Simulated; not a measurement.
# V_B (0) in a 54-atom cell of BP (F-43m), part 2 of 2

Aim: the structure, spin and electronic states of V_B in BP (F-43m) with charge 0. The model is a cell of 54 host atoms with 1 B taken out.

Plane-wave PAW DFT, r2SCAN; relaxation and single points of a defect supercell.

So far: Set-up; Relaxing the atoms, r2SCAN.

## (3) Levels and charges at this geometry

Level of this step: plane-wave PAW DFT, r2SCAN; single point of a neutral defect supercell on the structure relaxed with r2SCAN.

This run also reports how far each state near the gap is spread, and the spin density at the nuclei.

Contents of q0_M1.point/input.yaml:

```yaml
crystal:
  checkpoint: "../q0_M1.relax.run"
  host: checkpoint
basis:
  ecutwfc: 500
  xc_grid: 2
hamiltonian:
  xc: r2scan
kpoints:
  mp_grid: { grid: [2, 2, 2], shift: [0.5, 0.5, 0.5] }
magnetization:
  spin_polarized: true
  initial_magnetization: 1
  spin_locking: { lock_magnetization: hard }
scf:
  occupations: { method: fixed }
  max_iter: 80
output:
  forces: true
  eigenvalues: true
  charged_corrections:
    epsilon: 9.31
    static_epsilon: 9.42
    defect_position: [0.666667, 0.333333, 0.666667]
  eigenstates: { localisation: true }
  populations: true
  efg: {}
checkpoint:
  read: "../q0_M1.relax.run"
  write: "../q0_M1.point.run"
  compress: false
  write_wavefunctions: false
  write_every: 100000
```

Launch:

```
$ dft run input.yaml --threads 4 --pin off --max-ram 7536MiB --backend cpu --events-out ev --progress --plain --runs-dir out
```

Numbers of over 12 decimals in the logs are rounded to 6 here.

The log of the run:

```text
[...]
crystal.checkpoint: the structure is that of <dir>, a `relax` run, at its step 5: its result, under r2scan at a charge of 0 e; 53 atoms read, 0 with a starting moment; crystal.structure_sha256 for this input is
[...]
Crystal: 53 atoms, lattice volume = 630.197 Å³
Basis set: ecut = 500 eV, 16049 PW (Γ), exchange–correlation on 144×144×144 points (8 copies of the dense FFT grid, shifted against one another)
Bands: 160, of which v1, the nominal top of the filled ones, is band 107 counted from 1 (106 counted from 0)
Symmetry: 1 space group operations
[...]
k-points: 4 of 8 (time reversal used)
[...]
Stability of the state it starts from, as read at its close in the collinear treatment: not read, because the mixer in use, unlike msr1, does not test its closes by its own steps (another_mixer); its run was given moments
Starting moments: Σ|m| = 1 μB on 53 of 53 sites; this step starts from the density that it was given
[...]
SCF iter   1: F=—  HF=-24589.842388 eV  |F-HF|=—  |Δ(HF+E_count)|=         —  Δρ=2.15e-7 (↑2.15e-7 ↓2.11e-7)  dr2=1.01e-9  dr2_τ=6.60e-12  dr2_m=1.67e-11  M=1.000 μB ∫|m|=1.126 μB  β_m=1.20  ethr=1.50e-12  ⟨swp⟩=3.5  Hψ=3002  notcnv=0
[...]
SCF iter   2: F=-24589.842388 eV  HF=-24589.842388 eV  |F-HF|=2.04e-10  |Δ(HF+E_count)|=  2.73e-10  Δρ=1.64e-7 (↑1.64e-7 ↓1.58e-7)  dr2=6.25e-10  dr2_τ=3.54e-12  dr2_m=4.52e-12  M=1.000 μB ∫|m|=1.126 μB  ethr=1.00e-12  ⟨swp⟩=2.0  Hψ=1346  notcnv=0
SCF 1 converged in 2 iterations: F = -24589.842388 eV  dr2 = 6.25e-10
[...]
this state was not tested for a lower state beside it, because the mixer in use, unlike msr1, does not test its closes by its own steps (another_mixer; see scf.mixing.algorithm and scf.lower_state_search)
SCF converged after 2 iterations
Magnetization: 1.0000 μB (107.0000 up, 106.0000 down)
Absolute magnetization: 1.1286 μB (∫|ρ↑−ρ↓|, with the PAW one-centre terms)
[...]
Per-site moments (μB) at R_I (Å): [(-1.4967146429223148e-5, 0.809669), (0.00515751, 0.807944), (-0.000487058, 0.809738), [... 50 left out ...]
Free energy (F): -24589.842388 eV
[...]
Internal energy: -24589.842388 eV  (E = F + TS)
E sigma→0 (E₀):  -24589.842388 eV
Fermi energy:    9.668889 (↑ 9.668889, ↓ 9.560844) eV
[...]
--- Forces (eV/Å), atoms counted from 1 ---
  atom   1  B      0.00030939    -0.00059236    -0.00045420
  atom   2  P      0.00199530     0.00051066    -0.00224789
  [... 2 atoms left out ...]
  atom   5  B     -0.00036998     0.00035966     0.00017354
  [... 3 atoms left out ...]
  atom   9  B      0.00035573     0.00021864     0.00037436
  [... 12 atoms left out ...]
  atom  22  P      0.00045023     0.00356238    -0.00090860
  [... 1 atom left out ...]
  atom  24  P      0.00354874     0.00022774    -0.00632439
  atom  25  B     -0.00306109     0.00124017     0.00272084
  [... 2 atoms left out ...]
  atom  28  P     -0.00127775     0.00336133    -0.00067735
  [... 6 atoms left out ...]
  atom  35  B      0.00091394    -0.00110480     0.00067992
  [... 1 atom left out ...]
  atom  37  B     -0.00224849    -0.00160817     0.00219887
  [... 2 atoms left out ...]
  atom  40  P     -0.00048599    -0.00042044     0.00246120
  [... 9 atoms left out ...]
  atom  50  B      0.00119788    -0.00192697     0.00167319
  [... 3 atoms left out ...]
  max |Σ_I F_I| component: 1.08e-3 eV/Å
--- PAW observables at the nuclei: V_zz in 10²¹ V/m², potentials from the cell's mean, atoms counted from 1 ---
  [... 8 lines on atoms farther from the defect left out ...]
  atom   5  B  V_zz =    +0.399212   η = 0.1062   by run symmetry: allowed
            electrostatic potential = -325.484657 V   contact ρ = 484.830087 e/Å³   contact ρ_s (e/Å³): all electrons +0.006754, valence +0.009275
  [... 6 lines on atoms farther from the defect left out ...]
  atom   9  B  V_zz =    +0.405914   η = 0.0952   by run symmetry: allowed
[...]
atom  22  P  V_zz =    -1.203993   η = 0.0604   by run symmetry: allowed
[...]
atom  24  P  V_zz =    +2.397138   η = 0.3108   by run symmetry: allowed
[...]
atom  25  B  V_zz =    +0.379395   η = 0.0793   by run symmetry: allowed
[...]
atom  28  P  V_zz =    +2.307069   η = 0.3156   by run symmetry: allowed
[...]
atom  35  B  V_zz =    +0.371347   η = 0.0906   by run symmetry: allowed
[...]
atom  37  B  V_zz =    +0.276079   η = 0.3015   by run symmetry: allowed
[...]
atom  40  P  V_zz =    +3.806070   η = 0.2120   by run symmetry: allowed
[...]
atom  50  B  V_zz =    +0.275722   η = 0.2973   by run symmetry: allowed
[...]
--- Band table (eV; the first three rows and the last of 8) ---
[...]
[... further k-points left out ...]
--- Löwdin populations: 53 sites ---
  site symbol       q [e]    m [muB]
     0      B      3.6877     0.0001
     1      P      4.2392     0.0109
  [... 2 atoms left out ...]
     4      B      3.6725     0.0057
  [... 3 atoms left out ...]
     8      B      3.6719     0.0051
  [... 12 atoms left out ...]
    21      P      4.5313     0.4053
  [... 1 atom left out ...]
    23      P      4.4788     0.1677
    24      B      3.6705    -0.0052
  [... 2 atoms left out ...]
    27      P      4.4794     0.1761
  [... 6 atoms left out ...]
    34      B      3.6711    -0.0050
  [... 1 atom left out ...]
    36      B      3.6775     0.0077
  [... 2 atoms left out ...]
    39      P      4.4513    -0.0065
  [... 9 atoms left out ...]
    49      B      3.6775     0.0071
  [... 3 atoms left out ...]
  spilling = 0.008530 (of n_electrons = 213.000000)
```

Elapsed: 47 s, on 4 threads of Arm Neoverse V2, shared host; peak memory 2.8 GiB; 3 min of CPU time.

From eigenstates.tsv, first k-point; energies on the run's zero. The participation number counts the atoms that a state is spread over, of 53; bands count from 0.

```csv
spin,band,energy (eV),occupation,participation,largest share on,share
down,100,7.764,1.00,44.7,P46,0.04
down,101,7.766,1.00,44.4,P22,0.03
down,102,7.838,1.00,44.8,P47,0.04
down,103,8.490,1.00,42.0,P40,0.05
down,104,8.506,1.00,42.8,P28,0.04
down,105,9.561,1.00,6.0,P22,0.38
down,106,9.874,0.00,10.6,P40,0.25
down,107,9.970,0.00,8.7,P28,0.23
down,108,10.998,0.00,51.2,P44,0.03
down,109,11.001,0.00,51.4,P12,0.03
down,110,11.031,0.00,50.7,P14,0.03
up,101,7.747,1.00,44.7,P30,0.04
up,102,7.786,1.00,42.1,P22,0.04
up,103,8.448,1.00,40.2,P28,0.05
up,104,8.468,1.00,41.1,P40,0.06
up,105,8.976,1.00,7.3,P22,0.34
up,106,9.669,1.00,9.8,P28,0.21
up,107,9.784,0.00,9.1,P40,0.29
up,108,10.978,0.00,51.6,P12,0.03
up,109,10.983,0.00,51.5,P53,0.03
up,110,11.003,0.00,51.1,P8,0.03
up,111,11.276,0.00,48.2,P26,0.03
```

Löwdin populations of the atoms near the centre, and their excess over far atoms of the same element, which can also hold differences between inequivalent host sites (the log counts sites from 0):

```csv
atom,distance from the centre (Å),electrons,excess
P24,1.99,4.479,0.242
P28,1.99,4.479,0.242
P22,1.99,4.531,0.294
P40,2.00,4.451,0.214
B25,3.19,3.671,-0.017
B5,3.19,3.672,-0.015
B9,3.19,3.672,-0.016
B35,3.19,3.671,-0.017
```

The largest moments in the atoms' spheres: P22 0.13, P28 0.06, P24 0.06, P34 0.02, P20 0.02, B52 0.01 μB.

Contact couplings A = (2/3) μ0 ge μB gN μN ρs / (2S h), for each element's most abundant magnetic isotope:

```csv
atom,isotope,distance from the centre (Å),contact spin density (e/Å³),A (MHz)
P22,31P,1.99,1.94,521.9
P28,31P,1.99,0.922,247.4
P24,31P,1.99,0.880,236.3
P34,31P,4.94,0.183,49.0
P20,31P,4.94,0.180,48.3
P4,31P,4.94,0.118,31.7
P32,31P,4.94,0.0716,19.2
P6,31P,3.76,0.0453,12.2
P10,31P,3.76,0.0452,12.1
P16,31P,4.94,0.0379,10.2
```

From the caveats of place-levels on the r2SCAN run of this state at a 2×2×2 shifted mesh, each cut to its opening words:

- charge 0 (1 μB): its alignment with the host at atomic sites is doubtful: the mean over the far sites moves by -0.0604 eV from their farther parts to their nearer, more than [...]
- charge 0 (1 μB): filled levels lie above empty ones at the fixed electron count
- charge 0 (1 μB): flagged: stability check not made

## (4) Outcome

| Quantity | Value |
| --- | --- |
| charge | 0 |
| total moment | 1.00 μB, locked in the input |
| energy gained in the first finished relaxation of this state as set up | 1.41 eV, from the randomly displaced start |
| largest displacement from the ideal sites | 0.04 Å |
| atoms nearest to the centre | P 1.99, P 1.99, P 1.99, P 2.00, B 3.19, B 3.19, B 3.19, B 3.19, B 3.20, B 3.20, B 3.20, B 3.20, B 3.20, B 3.20 Å |
| states at the filling edge | highest filled above lowest empty |

What this shows: At charge 0 the cell relaxes by 1.41 eV from its start (a figure that depends in part on that start) in its first finished relaxation; after the last one (r2SCAN) atoms stand up to 0.04 Å from the ideal sites. place-levels (r2SCAN) holds charge 0 at 1 μB (lowest) and 3 μB (0.33 eV over the lowest), and puts (+1/0) at 0.25 eV and (0/−1) at 0.71 eV above the valence top, with a gap of 1.41 eV. The energy fell by 1.406 eV from the randomly displaced start; against the sites as typed, P40 ends farthest off, by 0.04 Å, once the mean shift is taken out. Under r2SCAN at a 2×2×2 shifted mesh, the highest filled level lies above the lowest empty one, over k-points or spin channels, which fixed occupations don't describe. Limits: r2SCAN makes the gap too small and tends to spread out bound carriers.

[Logs are printed without paths, hosts, clocks, repeated set-up lines and the standing remarks that a program may print on its own settings, such as how far it seeks lower states.]

[Hosts, paths, dates, database ids (printed as entryN), source tags and the programs' standing remarks are cut or masked in the printed files.]

[A defect's name tells the site on which it was built; relaxed atoms can leave that site.]

[For some hosts the program warned that the k-mesh of the response run may be too coarse for force constants and the static dielectric constant; such warnings are not shown here.]
